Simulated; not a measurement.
**CeAgSb2: parallel and opposed starts**

Wanted: the moments of CeAgSb2 and the energy of each order that was tried.

Method: PBE with U = 6 eV on Ce f; plane-wave spin-polarised DFT, collinear, default PAW files, self-consistent single point.

In doubt: a part-filled 4f shell, where there is one, can sit in one of many states, so energies may not be the lowest and differences between runs may mislead.

### Step 1. Starting point

It takes space group P4/nmm (No. 129, tetragonal). Conventional cell: a = 4.364 Å, b = 4.364 Å, c = 10.722 Å, α = 90.00°, β = 90.00°, γ = 90.00°. Nearest to Ce lie 8 Sb at 3.23 to 3.36 Å and 4 Ag at 3.56 Å. Ag has 4 Sb at 2.87 Å and 4 Ag at 3.09 Å and 4 Ce at 3.56 Å nearest. Nearest to Sb lie 4 Sb at 3.09 Å and 4 Ce at 3.36 Å. Nearest to Sb lie 4 Ag at 2.87 Å and 4 Ce at 3.23 Å. Farther neighbours are not listed.

Coordinates:

```cif
data_structure
_symmetry_space_group_name_H-M 'P4/nmm:1'
_symmetry_Int_Tables_number 129
_cell_length_a 4.3641
_cell_length_b 4.3641
_cell_length_c 10.7220
_cell_angle_alpha 90.000
_cell_angle_beta 90.000
_cell_angle_gamma 90.000
_cell_volume 204.20
loop_
_atom_site_label
_atom_site_type_symbol
_atom_site_symmetry_multiplicity
_atom_site_Wyckoff_symbol
_atom_site_fract_x
_atom_site_fract_y
_atom_site_fract_z
_atom_site_occupancy
Ce1 Ce 2 c 0.50000 0.00000 0.23788 1
Ag1 Ag 2 b 0.00000 0.00000 0.50000 1
Sb1 Sb 2 a 0.00000 0.00000 0.00000 1
Sb2 Sb 2 c 0.50000 0.00000 0.67363 1
```

### Step 2. Order 1, typed as ferro ++

The first start has every moment pointing the same way.

File input.yaml:

```yaml
crystal:
  lattice:
    - [4.3641, 0.0, 0.0]
    - [0.0, 4.3641, 0.0]
    - [0.0, 0.0, 10.722]
  atoms:
    - { symbol: Ce, position: [0.5, 0.0, 0.23788], spin: 1.0 }
    - { symbol: Ce, position: [0.0, 0.5, 0.76212], spin: 1.0 }
    - { symbol: Ag, position: [0.0, 0.0, 0.5] }
    - { symbol: Ag, position: [0.5, 0.5, 0.5] }
    - { symbol: Sb, position: [0.0, 0.0, 0.0] }
    - { symbol: Sb, position: [0.5, 0.5, 0.0] }
    - { symbol: Sb, position: [0.5, 0.0, 0.67363] }
    - { symbol: Sb, position: [0.0, 0.5, 0.32637] }
magnetization:
  spin_polarized: true
kpoints:
  mp_grid: { grid: [8, 8, 4] }
hamiltonian:
  xc: pbe
  hubbard: { sites: [{ species: Ce, l: f, u_eff: 6.0 }] }
scf:
  occupations: { method: fermi_dirac, width: 0.1 }
checkpoint:
  write: ground.run
  compress: false
  write_wavefunctions: false
  write_every: 100000
```

On the command line:

```
$ dft run input.yaml --threads 4 --pin off --max-ram 8192MiB --backend cpu --events-out ev --progress --plain --runs-dir out
```

Numbers of over 12 decimals in the logs are rounded to 6 here.

The log of the run:

```text
Ce: projections on atomic orbitals take those of the free atom [Kr 4d10] 4f1 5s2 5p6 5d1 6s2, of charge +0.00 (hamiltonian.pseudopotentials.projection_atoms); the dataset's partial waves leave at most 1.4e-5 of an orbital's norm unspanned inside its sphere
Ag: projections on atomic orbitals take those of the free atom [Ar 3d10] 4s2 4p6 4d10 5s1, of charge +0.00 (hamiltonian.pseudopotentials.projection_atoms); the dataset's partial waves leave at most 1.2e-5 of an orbital's norm unspanned inside its sphere
Sb: projections on atomic orbitals take those of the free atom [Kr] 4d10 5s2 5p3, of charge +0.00 (hamiltonian.pseudopotentials.projection_atoms); the dataset's partial waves leave at most 3.6e-6 of an orbital's norm unspanned inside its sphere
band count auto-derived: 80 (N_el = 122.0; filled up to band 61; 75 by the electrons, moments and atoms)
Engine: dft, aarch64-unknown-linux-gnu
Pseudopotentials: kind: paw
Pseudopotential: Ce, paw, valence charge 12, recommended cutoff 420 eV (normal), Ce.paw
Pseudopotential: Ag, paw, valence charge 19, recommended cutoff 420 eV (normal), Ag.paw
Pseudopotential: Sb, paw, valence charge 15, recommended cutoff 420 eV (normal), Sb.paw
Functional definition: PBE
  parameter kappa = 0.804
  parameter beta = 0.066725
  exchange = pbe_x(kappa = kappa, mu = beta*pi^2/3)
  correlation = pbe_c(beta = beta)
Crystal: 8 atoms, lattice volume = 204.204 Å³
Basis set: ecut = 420 eV, 4035 PW (Γ)
Bands: 87, of which v1, the nominal top of the filled ones, is band 61 counted from 1 (60 counted from 0)
Symmetry: 16 space group operations
Space group: P4/nmm (ITA 129), of the structure as read, at distance tolerance 5.9e-5 Å
Magnetic group: BNS 129.411 (UNI 1071), of the structure as read, at distance tolerance 5.9e-5 Å
k-points: 45 of 256
Non-local potential: Ce, projectors of the file, l = 0: 3, l = 1: 2, l = 2: 2, l = 3: 3
Non-local potential: Ag, projectors of the file, l = 0: 3, l = 1: 2, l = 2: 2, l = 3: 1
Non-local potential: Sb, projectors of the file, l = 0: 2, l = 1: 2, l = 2: 2, l = 3: 2
PAW form: soft (Blöchl's): semilocal exchange-correlation on the pseudo side does not see the compensation charge
PAW one-centre angular grid: Ce, 590 points (default); XC on 64 Gauss nodes
PAW one-centre angular grid: Ag, 590 points (default); XC on 64 Gauss nodes
PAW one-centre angular grid: Sb, 590 points (default); XC on 64 Gauss nodes
Initial density: superposition of atomic densities (chi_scale 0.1, normalization cell, long waves kept (reshape's long-wave potential 0.08 eV rms))
Initial wavefunctions: pseudopotential atomic-orbital guess
Functional: x = pbe(κ = 0.804, μ = 0.219515), c = pbe(β = 0.066725)
SCF iter   1: F=—  HF=-54278.452152 eV  |F-HF|=—  |Δ(HF+E_count)|=         —  Δρ=6.67e-2 (↑3.60e-2 ↓6.67e-2)  dr2=1.82e1  dr2_m=1.08e0  M=2.003 μB ∫|m|=2.133 μB  β_m=0.30  ethr=3.10e-3  ⟨swp⟩=5.8  Hψ=29345  notcnv=0  defer=36
preconditioner: auto → Kerker (q_TF=auto, 2.504 Å⁻¹)  [metal: Δε(μ)=0.022 eV  Ē_g=9.423 eV  σ=0.100 eV  W_gap=0.06  n_scr=56 (ndim 8)  ℏωp=20.5 eV  f_vac=0.001  D(μ)=2.31/eV (n_scr^D=4)]
spin=Collinear: Kerker preconditioning applied to the charge; magnetization (m = ρ↑ − ρ↓) channel mixes plain (no charge-response kernel on spin).
SCF iter   2: F=—  HF=-54275.735330 eV  |F-HF|=—  |Δ(HF+E_count)|=    2.72e0  Δρ=4.50e-2 (↑2.03e-2 ↓4.50e-2)  dr2=5.98e0  dr2_m=5.55e-1  M=1.991 μB ∫|m|=2.125 μB  β_m=0.48  ethr=3.10e-3  ⟨swp⟩=2.4  Hψ=12606  notcnv=0
SCF iter   3: F=—  HF=-54274.427903 eV  |F-HF|=—  |Δ(HF+E_count)|=    1.31e0  Δρ=1.36e-2 (↑7.02e-3 ↓1.36e-2)  dr2=8.31e-1  dr2_m=5.50e-2  M=1.985 μB ∫|m|=2.123 μB  β_m=0.58  ethr=3.10e-3  ⟨swp⟩=2.8  Hψ=16881  notcnv=0
SCF iter   4: F=—  HF=-54274.256988 eV  |F-HF|=—  |Δ(HF+E_count)|=   1.71e-1  Δρ=2.31e-3 (↑2.31e-3 ↓2.24e-3)  dr2=9.67e-2  dr2_m=2.50e-4  M=1.979 μB ∫|m|=2.123 μB  β_m=0.79  ethr=6.81e-4  ⟨swp⟩=2.8  Hψ=16571  notcnv=0
SCF iter   5: F=—  HF=-54274.248125 eV  |F-HF|=—  |Δ(HF+E_count)|=   8.86e-3  Δρ=8.79e-4 (↑7.12e-4 ↓8.79e-4)  dr2=9.46e-3  dr2_m=7.11e-5  M=1.993 μB ∫|m|=2.127 μB  β_m=0.86  ethr=7.93e-5  ⟨swp⟩=2.1  Hψ=15157  notcnv=0
SCF iter   6: F=—  HF=-54274.250427 eV  |F-HF|=—  |Δ(HF+E_count)|=   2.30e-3  Δρ=2.76e-4 (↑2.76e-4 ↓2.59e-4)  dr2=1.13e-3  dr2_m=5.28e-6  M=2.002 μB ∫|m|=2.132 μB  β_m=0.93  ethr=7.75e-6  ⟨swp⟩=2.0  Hψ=11092  notcnv=0
SCF iter   7: F=—  HF=-54274.251067 eV  |F-HF|=—  |Δ(HF+E_count)|=   6.40e-4  Δρ=8.58e-5 (↑8.32e-5 ↓8.58e-5)  dr2=9.23e-5  dr2_m=5.02e-7  M=2.007 μB ∫|m|=2.135 μB  β_m=0.96  ethr=9.24e-7  ⟨swp⟩=2.0  Hψ=12468  notcnv=0
SCF iter   8: F=—  HF=-54274.251081 eV  |F-HF|=—  |Δ(HF+E_count)|=   1.40e-5  Δρ=2.94e-5 (↑2.94e-5 ↓2.69e-5)  dr2=1.39e-5  dr2_m=2.83e-7  M=2.007 μB ∫|m|=2.135 μB  β_m=0.98  ethr=7.56e-8  ⟨swp⟩=2.0  Hψ=13577  notcnv=0
Symmetry: 8 space group operations
k-points: 45 of 256 (time reversal used)
Initial density: handed on by an earlier stage of this run
SCF iter   1: F=—  HF=-54274.263994 eV  |F-HF|=—  |Δ(HF+E_count)|=         —  Δρ=1.32e-2 (↑1.32e-2 ↓5.39e-4)  dr2=7.01e-2  dr2_m=8.72e-2  M=2.021 μB ∫|m|=2.177 μB  ethr=8.20e-7  ⟨swp⟩=8.7  Hψ=46494  notcnv=0  defer=45
iteration 1: the SCF starts in the orbital order of the open f shells that the search before it chose, by its bands or by converging an SCF in each of two, with that order's moments; the next order that was found lies 0.2 meV higher
preconditioner: auto → Kerker (q_TF=auto, 2.504 Å⁻¹)  [metal: Δε(μ)=0.041 eV  Ē_g=9.625 eV  σ=0.100 eV  W_gap=0.10  n_scr=56 (ndim 8)  ℏωp=20.5 eV  f_vac=0.001  D(μ)=2.59/eV (n_scr^D=8)]
spin=Collinear: Kerker preconditioning applied to the charge; magnetization (m = ρ↑ − ρ↓) channel mixes plain (no charge-response kernel on spin).
SCF iter   2: F=—  HF=-54274.275397 eV  |F-HF|=—  |Δ(HF+E_count)|=   1.14e-2  Δρ=7.49e-4 (↑2.77e-4 ↓7.49e-4)  dr2=1.61e-3  dr2_m=3.28e-4  M=2.022 μB ∫|m|=2.197 μB  β_m=0.30  ethr=8.20e-7  ⟨swp⟩=4.1  Hψ=23538  notcnv=0
SCF iter   3: F=—  HF=-54274.275587 eV  |F-HF|=—  |Δ(HF+E_count)|=   1.90e-4  Δρ=5.59e-4 (↑1.99e-4 ↓5.59e-4)  dr2=1.07e-3  dr2_m=1.83e-4  M=2.023 μB ∫|m|=2.199 μB  β_m=0.65  ethr=8.20e-7  ⟨swp⟩=1.0  Hψ=7830  notcnv=0
SCF iter   4: F=—  HF=-54274.275818 eV  |F-HF|=—  |Δ(HF+E_count)|=   2.31e-4  Δρ=4.47e-5 (↑3.81e-5 ↓4.47e-5)  dr2=1.13e-4  dr2_m=3.05e-7  M=2.023 μB ∫|m|=2.203 μB  β_m=0.68  ethr=8.20e-7  ⟨swp⟩=2.0  Hψ=12596  notcnv=0
SCF iter   5: F=—  HF=-54274.275809 eV  |F-HF|=—  |Δ(HF+E_count)|=   8.75e-6  Δρ=4.11e-5 (↑2.42e-5 ↓4.11e-5)  dr2=3.06e-5  dr2_m=7.07e-7  M=2.023 μB ∫|m|=2.204 μB  β_m=0.84  ethr=9.27e-8  ⟨swp⟩=1.3  Hψ=7864  notcnv=0
SCF iter   6: F=—  HF=-54274.275807 eV  |F-HF|=—  |Δ(HF+E_count)|=   2.05e-6  Δρ=1.01e-5 (↑9.11e-6 ↓1.01e-5)  dr2=2.12e-6  dr2_m=5.01e-8  M=2.023 μB ∫|m|=2.204 μB  β_m=0.90  ethr=2.51e-8  ⟨swp⟩=2.0  Hψ=9269  notcnv=0
SCF iter   7: F=—  HF=-54274.275807 eV  |F-HF|=—  |Δ(HF+E_count)|=   2.77e-8  Δρ=3.14e-6 (↑2.95e-6 ↓3.14e-6)  dr2=1.41e-7  dr2_m=2.83e-9  M=2.023 μB ∫|m|=2.204 μB  β_m=0.95  ethr=1.74e-9  ⟨swp⟩=2.0  Hψ=12408  notcnv=0
SCF iter   8: F=-54274.275807 eV  HF=-54274.275807 eV  |F-HF|=6.44e-9  |Δ(HF+E_count)|=   5.38e-8  Δρ=1.58e-6 (↑1.58e-6 ↓1.05e-6)  dr2=1.15e-8  dr2_m=1.02e-9  M=2.023 μB ∫|m|=2.204 μB  ethr=8.20e-11  ⟨swp⟩=4.7  Hψ=24219  notcnv=0
SCF 1 converged in 8 iterations: F = -54274.275807 eV  dr2 = 1.15e-8
  greatest PAW one-centre occupation: 1.000 electrons in one spin orbital (limit 2), on the Ag atom at site 3 (counted from 0), in its partial waves of l = 0
SCF converged after 16 iterations (8 of them in the search for the orbital order of the open f shells)
Magnetization: 2.0232 μB (62.0116 up, 59.9884 down)
Absolute magnetization: 2.1697 μB (∫|ρ↑−ρ↓|, with the PAW one-centre terms)
Spin contamination: 0.1092 ħ² per cell (⟨S²⟩ above its minimum at these occupations)
Per-site moments (μB) at R_I (Å): [(0.998041, 1.331735), (0.998041, 1.331735), (-0.00287944, 1.183172), (-0.00287944, 1.183172), (-0.00680156, 1.272927), (-0.00680156, 1.272927), (-0.00894983, 1.183172), (-0.00894983, 1.183172)]
Free energy (F): -54274.275807 eV
Harris-Foulkes:  -54274.275807 eV  (|F-HF|=6.44e-9)
Internal energy: -54274.199603 eV  (E = F + TS)
E sigma→0 (E₀):  -54274.237705 eV
Entropy (-TS):   -0.076204 eV (-9.526 meV/atom)
Fermi energy:    13.052691 eV
--- Per-component energies (eV) ---
  E_band       = -1153.112013
  E_kinetic    = 2624.016925
  E_local      = -14315.026509  (includes V_loc(G=0)·N_el)
  E_nonlocal   = 1535.154001
  E_hartree    = 6549.604068
  E_xc         = -1371.166145
  E_vxc        = -1352.389233  (∫ρ·V_xc dr)
  E_hubbard    = 0.447315  (on-site DFT+U / exact-exchange correction)
  E_vhub       = -5.500773  (the Hubbard potential's part of the band-sum identity)
  E_paw        = -37069.237780  (= ΣΔE_a)
  E_vpaw       = -2738.580843  (= ΣTr[D̂ρ^β])
  E_aug_tail   = 0.000608  (compensation charges beyond the density's cutoff)
  E_ewald      = -12227.992086
  E_smearing   = -0.076204  (= −TS)
  E_closure    = 0.000000  (closes the sum)
  Σ components = -54274.275807   (vs F -54274.275807, Δ=0.00e0)
--- Band table (eV; the first three rows and the last of 90) ---
  k-point 0 ↑: bands = [... 57 lower, 11.8280, 11.8280, 12.1592, 13.2547, 13.4428, 13.4428, 15.1116, 15.1116, ... 22 higher]
  k-point 1 ↑: bands = [... 57 lower, 11.7785, 11.7785, 11.9348, 13.1656, 13.4893, 13.4893, 15.1285, 15.1835, ... 22 higher]
  k-point 2 ↑: bands = [... 57 lower, 11.7303, 11.7303, 11.8467, 13.0663, 13.5337, 13.5337, 15.0551, 15.1287, ... 22 higher]
  k-point 44 ↓: bands = [... 57 lower, 11.0571, 11.2622, 11.2622, 14.8571, 14.8571, 16.1112, 16.1112, 16.2080, ... 22 higher]
Occupation matrices written to <dir>
```

Elapsed: 1.8 min, on 4 threads of Arm Neoverse V2, shared host; peak memory 1.8 GiB; 7 min of CPU time.

The column dr2 measures how far the density is from self-consistency, as an energy; F and HF (Harris–Foulkes) agree once it is small.

Site moment by atom:

| atom | site moment (μB) |
| --- | --- |
| Ce1 | 0.998 |
| Ce2 | 0.998 |
| Ag3 | -0.003 |
| Ag4 | -0.003 |
| Sb5 | -0.007 |
| Sb6 | -0.007 |
| Sb7 | -0.009 |
| Sb8 | -0.009 |

The run ends ferromagnetic, with moments up to 0.998 μB.

(Continued in part 2 of 3.)

[Logs and program files are shortened in this print: banners, set-up blocks, solver, clock and traceback lines can be left out without a mark of their own.]

[Logs are printed without paths, hosts, clocks, repeated set-up lines and the standing remarks that a program may print on its own settings, such as how far it seeks lower states.]

[Hosts, paths, dates, database ids (printed as entryN), source tags and the programs' standing remarks are cut or masked in the printed files.]

[Where a cell is said to come from a database of computed structures, the database is the Materials Project.]
